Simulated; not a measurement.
## Bands, cutoff and cost in G0W0 for BiOBr (P4/nmm)

Wanted: a G0W0 gap for BiOBr (P4/nmm) that is converged in bands and cutoff, or an estimate of the limit.

Calculated with an electronic-structure code; G0W0 on LDA, plane waves, PAW.

The database entry behind the starting cell differs from later determinations by our own check (0.1 to 0.3 % short, probably kX units), so it need not match the best structure at ambient conditions.

## (1) Set-up

It takes space group P4/nmm (No. 129, tetragonal). The conventional cell has a = 3.916 Å, b = 3.916 Å, c = 8.077 Å, α = 90.00°, β = 90.00°, γ = 90.00°. Nearest to Bi lie 4 O at 2.32 Å and 4 Br at 3.18 Å. Br has 4 Bi at 3.18 Å nearest. Nearest to O lie 4 Bi at 2.32 Å. Farther neighbours and most contacts between anions are not listed.

The cell and positions come from the Crystallography Open Database and are kept as given unless a step says otherwise. Spin-orbit coupling is left out unless a step names it. The default PAW set here is soft_2. Its files were made with PBE.

## (2) 182 empty bands, screening to 75 eV

G0W0 replaces the xc potential by the self-energy, built once from these orbitals. Only a window of levels is corrected, while the sums run over the empty bands that the input names.

input.yaml reads:

```yaml
crystal:
  lattice:
    - [3.916, 0.0, 0.0]
    - [0.0, 3.916, 0.0]
    - [0.0, 0.0, 8.077]
  atoms:
    - { symbol: Bi, position: [0.0, 0.5, 0.154] }
    - { symbol: Bi, position: [0.5, 0.0, 0.846] }
    - { symbol: Br, position: [0.0, 0.5, 0.653] }
    - { symbol: Br, position: [0.5, 0.0, 0.347] }
    - { symbol: O, position: [0.0, 0.0, 0.0] }
    - { symbol: O, position: [0.5, 0.5, 0.0] }
kpoints:
  mp_grid: { grid: [4, 4, 2] }
hamiltonian:
  xc: lda
scf:
  occupations: { method: fixed }
gw:
  n_empty_bands: 182
  ecut_chi: 75
  qp_bands: [v2, c2]
  qp_kpoints: band_edges
  screening: { model: contour_deformation }
```

The run is started by

```
> dft run input.yaml --threads 3 --pin off --max-ram 64512MiB --backend cuda --events-out ev --progress --plain --runs-dir out --devices 1 --max-vram 24GiB  # rebuilt from the run's record
```

Numbers of over 12 decimals in the logs are rounded to 6 here.

The log of the run:

```text
GPUs: using 1 of 1 available (devices: 1).
Engine: dft, x86_64-unknown-linux-gnu
Pseudopotentials: kind: paw
Pseudopotential: Bi, paw, valence charge 15, recommended cutoff 420 eV (normal), Bi.paw
Pseudopotential: Br, paw, valence charge 7, recommended cutoff 420 eV (normal), Br.paw
Pseudopotential: O, paw, valence charge 6, recommended cutoff 420 eV (normal), O.paw
Functional definition: SPW92
  exchange = slater_x
  correlation = pw_c
device memory: the entry about to start is reckoned to put 1.5 GiB on a device that reports 64.3 GiB free (of which the cap on the GPU budget leaves the run 24.0 GiB)
GPU FFT provider: cuFFT
GPU libraries: cuBLAS 13.8.2, cuFFT 12.4.0, cuSOLVER 12.3.4
Crystal: 6 atoms, lattice volume = 123.861 Å³
Basis set: ecut = 420 eV, 2419 PW (Γ)
Bands: 34, of which v1, the nominal top of the filled ones, is band 28 counted from 1 (27 counted from 0)
Symmetry: 16 space group operations
Space group: P4/nmm (ITA 129), of the structure as read, at distance tolerance 5.0e-5 Å
k-points: 12 of 32
Non-local potential: Bi, projectors of the file, l = 0: 2, l = 1: 2, l = 2: 2, l = 3: 2
Non-local potential: Br, projectors of the file, l = 0: 2, l = 1: 2, l = 2: 2
Non-local potential: O, projectors of the file, l = 0: 2, l = 1: 2, l = 2: 1
PAW form: soft (Blöchl's): semilocal exchange-correlation on the pseudo side does not see the compensation charge
PAW frozen core: Bi, regenerated for the run's functional, and the local potential with it (the file was generated under x = pbe(κ = 0.804, μ = 0.219515), c = pbe(β = 0.066725))
PAW frozen core: Br, regenerated for the run's functional, and the local potential with it (the file was generated under x = pbe(κ = 0.804, μ = 0.219515), c = pbe(β = 0.066725))
PAW frozen core: O, regenerated for the run's functional, and the local potential with it (the file was generated under x = pbe(κ = 0.804, μ = 0.219515), c = pbe(β = 0.066725))
PAW one-centre angular grid: Bi, 590 points (default); XC on 64 Gauss nodes
PAW one-centre angular grid: Br, 110 points (default); XC on 64 Gauss nodes
PAW one-centre angular grid: O, 110 points (default); XC on 64 Gauss nodes
Initial density: superposition of atomic densities (neutral atoms: chi_scale 0, normalization atom), corrected by the library's trained network
Initial wavefunctions: pseudopotential atomic-orbital guess
GPU buffer pool allocated for 39366 grid points (all kernels)
GPU transforms: local potential and band sums: pruned to the plane-wave sphere, on 27×27×54
Functional: x = slater, c = lda
SCF iter   1: F=—  HF=-30671.921999 eV  |F-HF|=—  |Δ(HF+E_count)|=         —  Δρ=1.12e-2  dr2=1.43e-1  ethr=1.77e-3  ⟨swp⟩=5.1  Hψ=1557  notcnv=0  defer=45
preconditioner: auto → Resta (q_TF=auto, 2.390 Å⁻¹)  ε∞=3.4  [insulator: Δε(μ)=2.061 eV  Ē_g=16.278 eV  n_scr=30 (ndim 8)  ℏωp=25.0 eV  f_vac=0.002  ε∞_Penn≈3.4]
SCF iter   2: F=—  HF=-30671.897497 eV  |F-HF|=—  |Δ(HF+E_count)|=   2.45e-2  Δρ=5.98e-3  dr2=5.05e-2  ethr=2.55e-4  ⟨swp⟩=2.0  Hψ=745  notcnv=0  defer=47
SCF iter   3: F=—  HF=-30671.889279 eV  |F-HF|=—  |Δ(HF+E_count)|=   8.22e-3  Δρ=2.06e-3  dr2=4.06e-3  ethr=9.01e-5  ⟨swp⟩=2.2  Hψ=557  notcnv=0  defer=48
SCF iter   4: F=—  HF=-30671.888269 eV  |F-HF|=—  |Δ(HF+E_count)|=   1.01e-3  Δρ=5.51e-4  dr2=2.81e-4  ethr=7.26e-6  ⟨swp⟩=2.4  Hψ=565  notcnv=0  defer=48
SCF iter   5: F=—  HF=-30671.888215 eV  |F-HF|=—  |Δ(HF+E_count)|=   5.41e-5  Δρ=1.02e-4  dr2=1.27e-5  ethr=5.02e-7  ⟨swp⟩=2.5  Hψ=546  notcnv=0  defer=34
SCF iter   6: F=—  HF=-30671.888215 eV  |F-HF|=—  |Δ(HF+E_count)|=   7.65e-8  Δρ=2.17e-5  dr2=5.89e-7  ethr=2.26e-8  ⟨swp⟩=2.1  Hψ=552  notcnv=0  defer=25
SCF iter   7: F=-30671.888215 eV  HF=-30671.888215 eV  |F-HF|=5.99e-9  |Δ(HF+E_count)|=   1.31e-7  Δρ=3.17e-6  dr2=1.53e-8  ethr=1.79e-10  ⟨swp⟩=10.0  Hψ=1749  notcnv=0
SCF 1 converged in 7 iterations: F = -30671.888215 eV  dr2 = 1.53e-8
  greatest PAW one-centre occupation: 0.991 electrons in one spin orbital (limit 2), on the Bi atom at site 1 (counted from 0), in its partial waves of l = 2
device memory: the entry about to start is reckoned to put 2.1 GiB on a device that reports 64.3 GiB free (of which the cap on the GPU budget leaves the run 24.0 GiB)
NSCF: frozen V_eff on 12 k-points
the band table was solved once the SCF had ended and its energy, with any forces and stress, was formed, with the checks that follow a solve (1653 applications of the Hamiltonian). They found nothing against the state; the energy, forces and stress were not computed again (output.eigenvalues in the input reference)
device memory: the entry about to start is reckoned to put 4.0 GiB on a device that reports 64.3 GiB free (of which the cap on the GPU budget leaves the run 24.0 GiB)
NSCF: frozen V_eff on 12 k-points
G₀W₀ screening: q 1/12
[... further progress lines ...]
SCF converged after 7 iterations
Free energy (F): -30671.888215 eV
Harris-Foulkes:  -30671.888215 eV  (|F-HF|=5.99e-9)
Internal energy: -30671.888215 eV  (E = F + TS)
E sigma→0 (E₀):  -30671.888215 eV
Fermi energy:    7.174507 eV
--- Per-component energies (eV) ---
  E_band       = -239.493386
  E_kinetic    = 1219.291393
  E_local      = -5452.938467  (includes V_loc(G=0)·N_el)
  E_nonlocal   = 1379.505122
  E_hartree    = 1989.920580
  E_xc         = -970.778609
  E_vxc        = -688.185468  (∫ρ·V_xc dr)
  E_paw        = -25321.059286  (= ΣΔE_a)
  E_vpaw       = -677.018285  (= ΣTr[D̂ρ^β])
  E_aug_tail   = 0.003956  (compensation charges beyond the density's cutoff)
  E_ewald      = -3516.430001
  E_core_change = 0.597096  (= ΣΔE_core)
  E_smearing   = -0.000000  (= −TS)
  E_closure    = -0.000000  (closes the sum)
  Σ components = -30671.888215   (vs F -30671.888215, Δ=0.00e0)
--- Band table (eV; the first three rows and the last of 12) ---
  k-point 0: bands = [... 24 lower, 6.2362, 6.5048, 6.5048, 6.5707, 9.5218, 10.4335, 12.1099, 12.1099, ... 2 higher]
  k-point 1: bands = [... 24 lower, 6.2999, 6.8204, 6.8204, 7.1240, 9.3333, 9.6153, 11.9342, 11.9342, ... 2 higher]
  k-point 2: bands = [... 24 lower, 6.6604, 6.7123, 6.9511, 7.1346, 11.0739, 11.3341, 11.3982, 11.8780, ... 2 higher]
  k-point 11: bands = [... 24 lower, 6.1493, 6.1493, 6.2252, 6.2252, 11.2205, 11.2205, 12.4909, 12.4909, ... 2 higher]
--- G₀W₀: contour deformation, 6 samples at zero and on the imaginary axis and 1 off it, 32 q-points, 182 empty bands' worth ---
  eigenvalues of the whole cell's RPA ε∞ on this k-mesh (on a slab, of 1 + 4πα/V) = 5.6112, 7.6325, 7.6325; static W/v taken at q = 0 is 0.143498
  bands read: the sum over 210 bands ends inside a degenerate multiplet in 1 slot, whose members it reads at an even weight; the widest, k=1: bands 210 to 211 (counted from 1) at 1/2 each
  gw.qp_kpoints: band_edges: 10 of 12 stored k-points solved, in 1 pass; an edge of the gap read off the rows below is read off those points alone
    valence top: of the k-points left out ik 8 came nearest to being solved in a further pass, in band 28 (counted from 1, as in the quasiparticle table): it holds the edge there only if its correction is more favourable than any solved in that band by at least 0.782 eV; those differ by 0.339 eV
    conduction bottom: of the k-points left out ik 8 came nearest to being solved in a further pass, in band 29 (counted from 1, as in the quasiparticle table): it holds the edge there only if its correction is more favourable than any solved in that band by at least 1.867 eV; those differ by 0.293 eV
    ik  band        ε_KS         Σx   Σc(E_QP)       V_xc       Z   E_QP_lin       E_QP  E_QP is
     0    27      6.5048   -19.6303     2.9038   -16.3601  0.7503     6.1358     6.1384  root
     0    28      6.5707   -18.6337     2.3665   -15.9482  0.7595     6.2498     6.2517  root
     0    29      9.5218   -10.5123    -3.5375   -14.8926  0.8062    10.3729    10.3646  root
     0    30     10.4335   -10.8693    -3.4040   -15.1485  0.7965    11.3188    11.3087  root
     1    27      6.8204   -19.9977     2.8831   -16.7301  0.7531     6.4332     6.4359  root
     1    28      7.1240   -19.7846     2.4967   -16.9514  0.7615     6.7856     6.7875  root
     1    29      9.3333    -9.7949    -3.3992   -13.9245  0.8078    10.0695    10.0637  root
     1    30      9.6153    -9.4705    -3.6169   -13.9999  0.8104    10.5374    10.5279  root
     2    27      6.9511   -20.8105     3.1229   -17.3696  0.7502     6.6313     6.6331  root
     2    28      7.1346   -20.5164     2.6429   -17.6481  0.7597     6.9083     6.9091  root
     2    29     11.0739   -11.4436    -3.5374   -16.0045  0.7880    12.1117    12.0974  root
     2    30     11.3341   -10.6789    -3.7855   -15.4648  0.7897    12.3497    12.3345  root
     3    27      6.8730   -19.9375     2.8663   -16.6756  0.7537     6.4746     6.4774  root
     3    28      7.0329   -21.0061     2.6063   -18.3283  0.7604     6.9613     6.9614  root
     3    29     10.8733   -11.4373    -3.4766   -15.8345  0.7888    11.8050    11.7938  root
     3    30     11.1217   -11.0268    -3.6284   -15.6490  0.7907    12.1290    12.1154  root
     4    27      7.1305   -21.1826     2.6927   -18.3950  0.7596     7.0354     7.0356  root
     4    28      7.1305   -21.1826     2.6927   -18.3950  0.7596     7.0354     7.0356  root
     4    29     11.5122   -11.3802    -3.5527   -15.9012  0.7878    12.4937    12.4804  root
     4    30     11.5122   -11.3802    -3.5527   -15.9012  0.7878    12.4937    12.4804  root
     5    27      7.1745   -21.0850     2.7467   -18.1972  0.7586     7.0331     7.0334  root
     5    28      7.1745   -21.0850     2.7467   -18.1972  0.7586     7.0331     7.0334  root
     5    29     11.3309   -10.9580    -3.5448   -15.4405  0.7923    12.2803    12.2686  root
     5    30     11.3309   -10.9580    -3.5448   -15.4405  0.7923    12.2803    12.2686  root
[...]
9    27      6.7835   -20.0024     2.8886   -16.7713  0.7532     6.4389     6.4410  root
     9    28      6.7835   -20.0024     2.8886   -16.7713  0.7532     6.4389     6.4410  root
     9    29     10.8147   -11.5554    -3.3738   -15.8513  0.7936    11.7473    11.7369  root
     9    30     10.8147   -11.5554    -3.3738   -15.8513  0.7936    11.7473    11.7369  root
    10    27      6.4978   -19.8763     3.0522   -16.4133  0.7471     6.0836     6.0870  root
    10    28      6.4978   -19.8763     3.0522   -16.4133  0.7471     6.0836     6.0870  root
    10    29     10.5245   -10.4290    -3.4930   -14.7464  0.8025    11.3567    11.3489  root
    10    30     10.5245   -10.4290    -3.4930   -14.7464  0.8025    11.3567    11.3489  root
```

Run time: 7.2 s. Hardware: 1 × NVIDIA H100 80GB HBM3 (shared by 3 runs) with 3 threads of AMD EPYC 7R13 (Zen 3), shared host; peak memory 1.2 GiB.

This step gave:

```
bands summed                                 : 210
RPA ε∞ on this mesh (eigenvalues)            : 5.611, 7.633, 7.633
plane waves in the screening matrix          : 175
q-points in the mesh                         : 32
G0W0 gap on the mesh                         : 3.028 eV
k of the valence top                         : 0, -0.5, 0
k of the conduction bottom                   : 0, 0, -0.5
starting gap on the mesh                     : 2.159 eV
Z at the valence top                         : 0.7596
Z at the conduction bottom                   : 0.8078
least direct G0W0 gap on the computed points : 3.276 eV
```

The gap on the mesh goes from 2.16 eV to 3.03 eV, a correction of +0.87 eV, though a band edge has moved to another state.

## (3) 516 empty bands, screening to 150 eV

Bands and screening cutoff are moved together, since each hides the error of the other.

Changes to input.yaml since step 2:

```diff
@@ -19,4 +19,4 @@
 gw:
-  n_empty_bands: 182
-  ecut_chi: 75
+  n_empty_bands: 516
+  ecut_chi: 150
   qp_bands: [v2, c2]
```

The log of the run:

```text
GPUs: using 1 of 1 available (devices: 1).
[...]
GPU FFT provider: cuFFT
GPU libraries: cuBLAS 13.8.2, cuFFT 12.4.0, cuSOLVER 12.3.4
Crystal: 6 atoms, lattice volume = 123.861 Å³
Basis set: ecut = 420 eV, 2419 PW (Γ)
Bands: 34, of which v1, the nominal top of the filled ones, is band 28 counted from 1 (27 counted from 0)
Symmetry: 16 space group operations
[...]
k-points: 12 of 32
[...]
GPU buffer pool allocated for 39366 grid points (all kernels)
[...]
SCF iter   1: F=—  HF=-30671.921999 eV  |F-HF|=—  |Δ(HF+E_count)|=         —  Δρ=1.12e-2  dr2=1.43e-1  ethr=1.77e-3  ⟨swp⟩=5.1  Hψ=1557  notcnv=0  defer=45
[...]
SCF iter   7: F=-30671.888215 eV  HF=-30671.888215 eV  |F-HF|=5.99e-9  |Δ(HF+E_count)|=   1.31e-7  Δρ=3.17e-6  dr2=1.53e-8  ethr=1.79e-10  ⟨swp⟩=10.0  Hψ=1749  notcnv=0
SCF 1 converged in 7 iterations: F = -30671.888215 eV  dr2 = 1.53e-8
[...]
NSCF: frozen V_eff on 12 k-points
[...]
G₀W₀ screening: q 1/12
[... further progress lines ...]
SCF converged after 7 iterations
Free energy (F): -30671.888215 eV
[...]
Internal energy: -30671.888215 eV  (E = F + TS)
E sigma→0 (E₀):  -30671.888215 eV
Fermi energy:    7.174507 eV
[...]
--- Band table (eV; the first three rows and the last of 12) ---
  k-point 0: bands = [... 24 lower, 6.2362, 6.5048, 6.5048, 6.5707, 9.5218, 10.4335, 12.1099, 12.1099, ... 2 higher]
  k-point 1: bands = [... 24 lower, 6.2999, 6.8204, 6.8204, 7.1240, 9.3333, 9.6153, 11.9342, 11.9342, ... 2 higher]
  k-point 2: bands = [... 24 lower, 6.6604, 6.7123, 6.9511, 7.1346, 11.0739, 11.3341, 11.3982, 11.8780, ... 2 higher]
  k-point 11: bands = [... 24 lower, 6.1493, 6.1493, 6.2252, 6.2252, 11.2205, 11.2205, 12.4909, 12.4909, ... 2 higher]
[...]
0    27      6.5048   -19.6303     2.5885   -16.3601  0.7468     5.8137     5.8231  root
     0    28      6.5707   -18.6337     2.0272   -15.9482  0.7565     5.9038     5.9124  root
     0    29      9.5218   -10.5123    -3.7914   -14.8926  0.8034    10.1146    10.1108  root
     0    30     10.4335   -10.8693    -3.7235   -15.1485  0.7945    10.9929    10.9892  root
     1    27      6.8204   -19.9977     2.5510   -16.7301  0.7495     6.0939     6.1039  root
     1    28      7.1240   -19.7846     2.1232   -16.9514  0.7580     6.4049     6.4141  root
     1    29      9.3333    -9.7949    -3.6210   -13.9245  0.8053     9.8446     9.8420  root
     1    30      9.6153    -9.4705    -3.9006   -13.9999  0.8091    10.2484    10.2442  root
[...]
10    27      6.4978   -19.8763     2.7282   -16.4133  0.7436     5.7512     5.7630  root
    10    28      6.4978   -19.8763     2.7282   -16.4133  0.7436     5.7512     5.7630  root
    10    29     10.5245   -10.4290    -3.7544   -14.7464  0.7998    11.0909    11.0875  root
    10    30     10.5245   -10.4290    -3.7544   -14.7464  0.7998    11.0909    11.0875  root
```

The job ended after 15 s (1 × NVIDIA H100 80GB HBM3 (shared by 3 runs) with 3 threads; peak memory 1.8 GiB).

Numbers from this step:

| Item | Value |
| --- | --- |
| bands summed | 544 |
| RPA ε∞ on this mesh (eigenvalues) | 5.577, 7.545, 7.545 |
| plane waves in the screening matrix | 509 |
| q-points in the mesh | 32 |
| G0W0 gap on the mesh | 3.197 eV |
| k of the valence top | 0, -0.5, -0.5 |
| k of the conduction bottom | 0, 0, -0.5 |
| starting gap on the mesh | 2.159 eV |
| Z at the valence top | 0.7541 |
| Z at the conduction bottom | 0.8053 |
| least direct G0W0 gap on the computed points | 3.428 eV |

Against the run with 4×4×2 mesh, 182 empty bands, screening to 75 eV, the gap moves by +0.17 eV.

## (4) 1111 empty bands, screening to 250 eV

Changes to input.yaml since step 3:

```diff
@@ -19,4 +19,4 @@
 gw:
-  n_empty_bands: 516
-  ecut_chi: 150
+  n_empty_bands: 1111
+  ecut_chi: 250.0
   qp_bands: [v2, c2]
```

The log of the run:

```text
GPUs: using 1 of 1 available (devices: 1).
[...]
GPU FFT provider: cuFFT
GPU libraries: cuBLAS 13.8.2, cuFFT 12.4.0, cuSOLVER 12.3.4
Crystal: 6 atoms, lattice volume = 123.861 Å³
Basis set: ecut = 420 eV, 2419 PW (Γ)
Bands: 34, of which v1, the nominal top of the filled ones, is band 28 counted from 1 (27 counted from 0)
Symmetry: 16 space group operations
[...]
k-points: 12 of 32
[...]
1    30      9.6153    -9.4705    -3.9999   -13.9999  0.8087    10.1478    10.1449  root
[...]
10    27      6.4978   -19.8763     2.5936   -16.4133  0.7429     5.6116     5.6284  root
    10    28      6.4978   -19.8763     2.5936   -16.4133  0.7429     5.6116     5.6284  root
    10    29     10.5245   -10.4290    -3.8622   -14.7464  0.7990    10.9818    10.9796  root
    10    30     10.5245   -10.4290    -3.8622   -14.7464  0.7990    10.9818    10.9796  root
[key lines of the parts left out:]
SCF converged after 7 iterations
Free energy (F): -30671.888215 eV
Fermi energy:    7.174507 eV
```

It took 57 s on 1 × NVIDIA H100 80GB HBM3 (shared by 3 runs) with 3 threads; peak memory 3.9 GiB.

This step gave:

```yaml
bands_summed: 1139
rpa_eps_infinity_on_this_mesh_eigenvalues: 5.565, 7.516, 7.516
plane_waves_in_the_screening_matrix: 1109
g0w0_gap_on_the_mesh: 3.285 eV
k_of_the_valence_top: 0, -0.5, -0.5
k_of_the_conduction_bottom: 0, 0, -0.5
starting_gap_on_the_mesh: 2.159 eV
least_direct_g0w0_gap_on_the_computed_points: 3.487 eV
```

Against the run with 4×4×2 mesh, 516 empty bands, screening to 150 eV, the gap moves by +0.09 eV.

(Part 1 of 2 ends here.)

[Paths, hosts, dates, memory and timing lines, banners, echoed tables and standing remarks are left out of the program output.]

[Logs are printed without paths, hosts, clocks, repeated set-up lines and the standing remarks that a program may print on its own settings, such as how far it seeks lower states.]

[Runs of the session that timed out or met a known fault of the program may be left out.]

[Cells called generated may have been cut or substituted from an entry of the Crystallography Open Database or the Materials Project.]

[Hosts, paths, dates, database ids (printed as entryN), source tags and the programs' standing remarks are cut or masked in the printed files.]
